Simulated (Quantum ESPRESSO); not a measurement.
Computed O K edges (Quantum ESPRESSO XSpectra, LDA, full core hole (charged cell), supercells with 5.8 to 5.9 Å between holes, Lorentzian half width 0.4 eV up to 4 eV, rising linearly to 1.75 eV at 25 eV (folded afterwards from narrower runs)) of these absorbers are given in random order:
A. RbHO (Cmc2_1): 1 H at 0.98 Å, 3 Rb at 2.85 to 2.90 Å, 2 Rb at 3.04 Å and 2 Rb at 3.28 Å (8-fold, site symmetry m)
B. RbHO (P2_1/m): 1 H at 0.97 Å, 1 Rb at 2.78 Å, 4 Rb at 2.91 to 3.02 Å and 1 Rb at 3.31 Å (7-fold, site symmetry m)

Energy from 525.6 eV of photon energy (total-energy differences plus the lowest empty eigenvalue of the charged cell, less 8.8 eV, the free-atom term for the hole's spin); mean of 1 over the first 20 eV. In the free atom LDA prices this hole about 4 eV below PBE, which is itself good to a few eV.

| E (eV) | spectrum 1 | spectrum 2 |
| --- | --- | --- |
| -2.0 | 0.06 | 0.08 |
| -1.5 | 0.07 | 0.10 |
| -1.0 | 0.09 | 0.13 |
| -0.5 | 0.11 | 0.19 |
| 0.0 | 0.14 | 0.33 |
| 0.5 | 0.21 | 0.70 |
| 1.0 | 0.35 | 1.43 |
| 1.5 | 0.58 | 1.51 |
| 2.0 | 1.00 | 1.02 |
| 2.5 | 1.66 | 1.48 |
| 3.0 | 2.16 | 1.63 |
| 3.5 | 1.92 | 1.54 |
| 4.0 | 1.82 | 1.38 |
| 4.5 | 1.81 | 1.10 |
| 5.0 | 1.73 | 1.14 |
| 5.5 | 1.90 | 1.40 |
| 6.0 | 1.83 | 1.46 |
| 6.5 | 1.58 | 1.26 |
| 7.0 | 1.37 | 1.14 |
| 7.5 | 1.24 | 1.03 |
| 8.0 | 1.16 | 1.06 |
| 8.5 | 1.07 | 1.10 |
| 9.0 | 0.98 | 1.01 |
| 9.5 | 0.86 | 0.89 |
| 10.0 | 0.74 | 0.81 |
| 10.5 | 0.67 | 0.78 |
| 11.0 | 0.66 | 0.79 |
| 11.5 | 0.65 | 0.79 |
| 12.0 | 0.65 | 0.79 |
| 12.5 | 0.67 | 0.80 |
| 13.0 | 0.68 | 0.80 |
| 13.5 | 0.68 | 0.80 |
| 14.0 | 0.67 | 0.82 |
| 14.5 | 0.68 | 0.86 |
| 15.0 | 0.71 | 0.91 |
| 15.5 | 0.74 | 0.94 |
| 16.0 | 0.75 | 0.93 |
| 16.5 | 0.74 | 0.89 |
| 17.0 | 0.72 | 0.84 |
| 17.5 | 0.71 | 0.79 |
| 18.0 | 0.70 | 0.75 |
| 18.5 | 0.71 | 0.72 |
| 19.0 | 0.72 | 0.70 |
| 19.5 | 0.74 | 0.69 |
| 20.0 | 0.76 | 0.69 |
| 20.5 | 0.78 | 0.69 |
| 21.0 | 0.79 | 0.69 |
| 21.5 | 0.80 | 0.69 |
| 22.0 | 0.80 | 0.70 |
| 22.5 | 0.80 | 0.70 |
| 23.0 | 0.79 | 0.69 |
| 23.5 | 0.77 | 0.69 |
| 24.0 | 0.76 | 0.68 |
| 24.5 | 0.74 | 0.67 |
| 25.0 | 0.73 | 0.66 |
| 25.5 | 0.72 | 0.65 |
| 26.0 | 0.72 | 0.64 |
| 26.5 | 0.72 | 0.63 |
| 27.0 | 0.72 | 0.62 |
| 27.5 | 0.71 | 0.61 |
| 28.0 | 0.70 | 0.60 |
| 28.5 | 0.69 | 0.59 |
| 29.0 | 0.67 | 0.58 |
| 29.5 | 0.66 | 0.57 |
| 30.0 | 0.64 | 0.55 |
| 30.5 | 0.63 | 0.54 |
| 31.0 | 0.61 | 0.54 |
| 31.5 | 0.60 | 0.53 |
| 32.0 | 0.59 | 0.54 |

Which spectrum belongs to which crystal?

Spectrum 1 is A (rising edge 527.1 eV, maxima 2.7 eV (2.16) and 5.3 eV (1.90) above its zero). Spectrum 2 is B (rising edge 526.0 eV, maxima 1.3 eV (1.72) and 3.1 eV (1.64) above its zero). After the best relative shift (up to 4 eV allowed) the shapes differ by 27 % r.m.s. (of the curve's own r.m.s. level). Between 0 and 20 eV on the axis shown, they part most near 1.2 eV, where RbHO (P2_1/m) is higher by 1.2. The rising edges span 1.1 eV, lowest for RbHO (P2_1/m). The computed edges of the forms differ. How much of a difference is left by the finite cells wasn't tested for these crystals.

 Lifetime broadening is put in by hand, and intensities beyond about 20 eV depend on it. All cells keep the holes under 6.5 Å apart, so shapes are probably not fully converged. The structures are entries of the Materials Project (computed), used as given.

Wall times in the study that this comes from, which may hold more runs than are used here (LDA, RbHO), on shared hosts:

| program | run | atoms | k-mesh | cutoff | core hole | hardware | runs | wall time |
| --- | --- | --- | --- | --- | --- | --- | --- | --- |
| Quantum ESPRESSO's pw.x | SCF | 6 | 7×7×5 | 50 Ry | – | 4 MPI ranks of Arm Neoverse V2 | 1 | 32 s |
| Quantum ESPRESSO's pw.x | SCF | 12 | 3×3×3 | 50 Ry | – | 4 MPI ranks of Arm Neoverse V2 | 1 | 42 s |
| Quantum ESPRESSO's ld1.x | pseudopotential | 12 | – | – | FCH | 1 thread of Arm Neoverse V2 | 2 | 0.62 to 0.69 s each |
| Quantum ESPRESSO's pw.x | SCF | 12 | 3×3×3 | 50 Ry | FCH | 4 MPI ranks of Arm Neoverse V2 | 1 | 27 s |
| Quantum ESPRESSO's xspectra.x | absorption spectrum | 12 | 4×4×4 | 50 Ry | FCH | 4 MPI ranks of Arm Neoverse V2 | 2 | 2.2 to 2.3 min each |
| Quantum ESPRESSO's pw.x | SCF | 12 | 3×3×3 | 50 Ry | XCH | 4 MPI ranks of Arm Neoverse V2 | 1 | 32 s |
| Quantum ESPRESSO's pw.x | SCF | 6 | 7×7×6 | 50 Ry | – | 4 MPI ranks of Arm Neoverse V2 | 1 | 44 s |
| Quantum ESPRESSO's pw.x | SCF | 12 | 4×3×3 | 50 Ry | – | 4 MPI ranks of Arm Neoverse V2 | 1 | 55 s |
| Quantum ESPRESSO's pw.x | SCF | 12 | 4×3×3 | 50 Ry | FCH | 4 MPI ranks of Arm Neoverse V2 | 1 | 44 s |

Each time is that of one step. Some steps read the files of earlier runs, which need not all be listed here.

[Hosts, paths, dates, database ids (printed as entryN), source tags and the programs' standing remarks are cut or masked in the printed files.]

[This study's Quantum ESPRESSO runs used version 7.5.]
